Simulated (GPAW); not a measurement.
An input for GPAW 26.7.0 (PbIF):

```python
import json
import numpy as np
from gpaw.mpi import world
from ase import Atoms
from gpaw import GPAW, PW, FermiDirac

atoms = Atoms(['Pb', 'Pb', 'I', 'I', 'F', 'F'],
    cell=[[4.2374000000, 0.0000000000, 0.0000000000],
      [0.0000000000, 4.2374000000, 0.0000000000],
      [0.0000000000, 0.0000000000, 16.9000000000]],
    scaled_positions=[[0.5000000000, 0.0000000000, 0.5853547929],
      [0.0000000000, 0.5000000000, 0.4146452071],
      [0.5000000000, 0.0000000000, 0.3245050888],
      [0.0000000000, 0.5000000000, 0.6754949112],
      [0.0000000000, 0.0000000000, 0.5000000000],
      [0.5000000000, 0.5000000000, 0.5000000000]],
    pbc=(True, True, False))
calc = GPAW(mode=PW(600),
    xc='LDA',
    kpts={'size': (8, 8, 1), 'gamma': True},
    occupations=FermiDirac(0.001),
    nbands=-9,
    convergence={'density': 1e-6, 'bands': -3},
    maxiter=100,
    txt='gs.txt')
atoms.calc = calc
res = {'energy': atoms.get_potential_energy(), 'forces': atoms.get_forces(), 'stress': atoms.get_stress()}
kpts = calc.get_ibz_k_points()
res['kpts'] = kpts
res['eigenvalues'] = [calc.get_eigenvalues(kpt=k) for k in range(len(kpts))]
res['n_electrons'] = calc.get_number_of_electrons()
calc.write('gs.gpw')

if world.rank == 0:
    with open('result.json', 'w') as f:
        json.dump(res, f, default=lambda x: x.tolist())
```

```sh
mpirun -n 4 gpaw python run.py
```

Estimate wall time and host memory on 4 MPI ranks of Arm Neoverse V1, shared host.

It took 43 s; on shared hardware allow 21 s to 85 s. Peak host memory was 1.2 GiB.

[Paths, hosts, dates, memory and timing lines, banners, echoed tables and standing remarks are left out of the program output.]

[Logs are printed without paths, hosts, clocks, repeated set-up lines and the standing remarks that a program may print on its own settings, such as how far it seeks lower states.]

[Runs of the session that timed out or met a known fault of the program may be left out.]

[Hosts, paths, dates, database ids (printed as entryN), source tags and the programs' standing remarks are cut or masked in the printed files.]
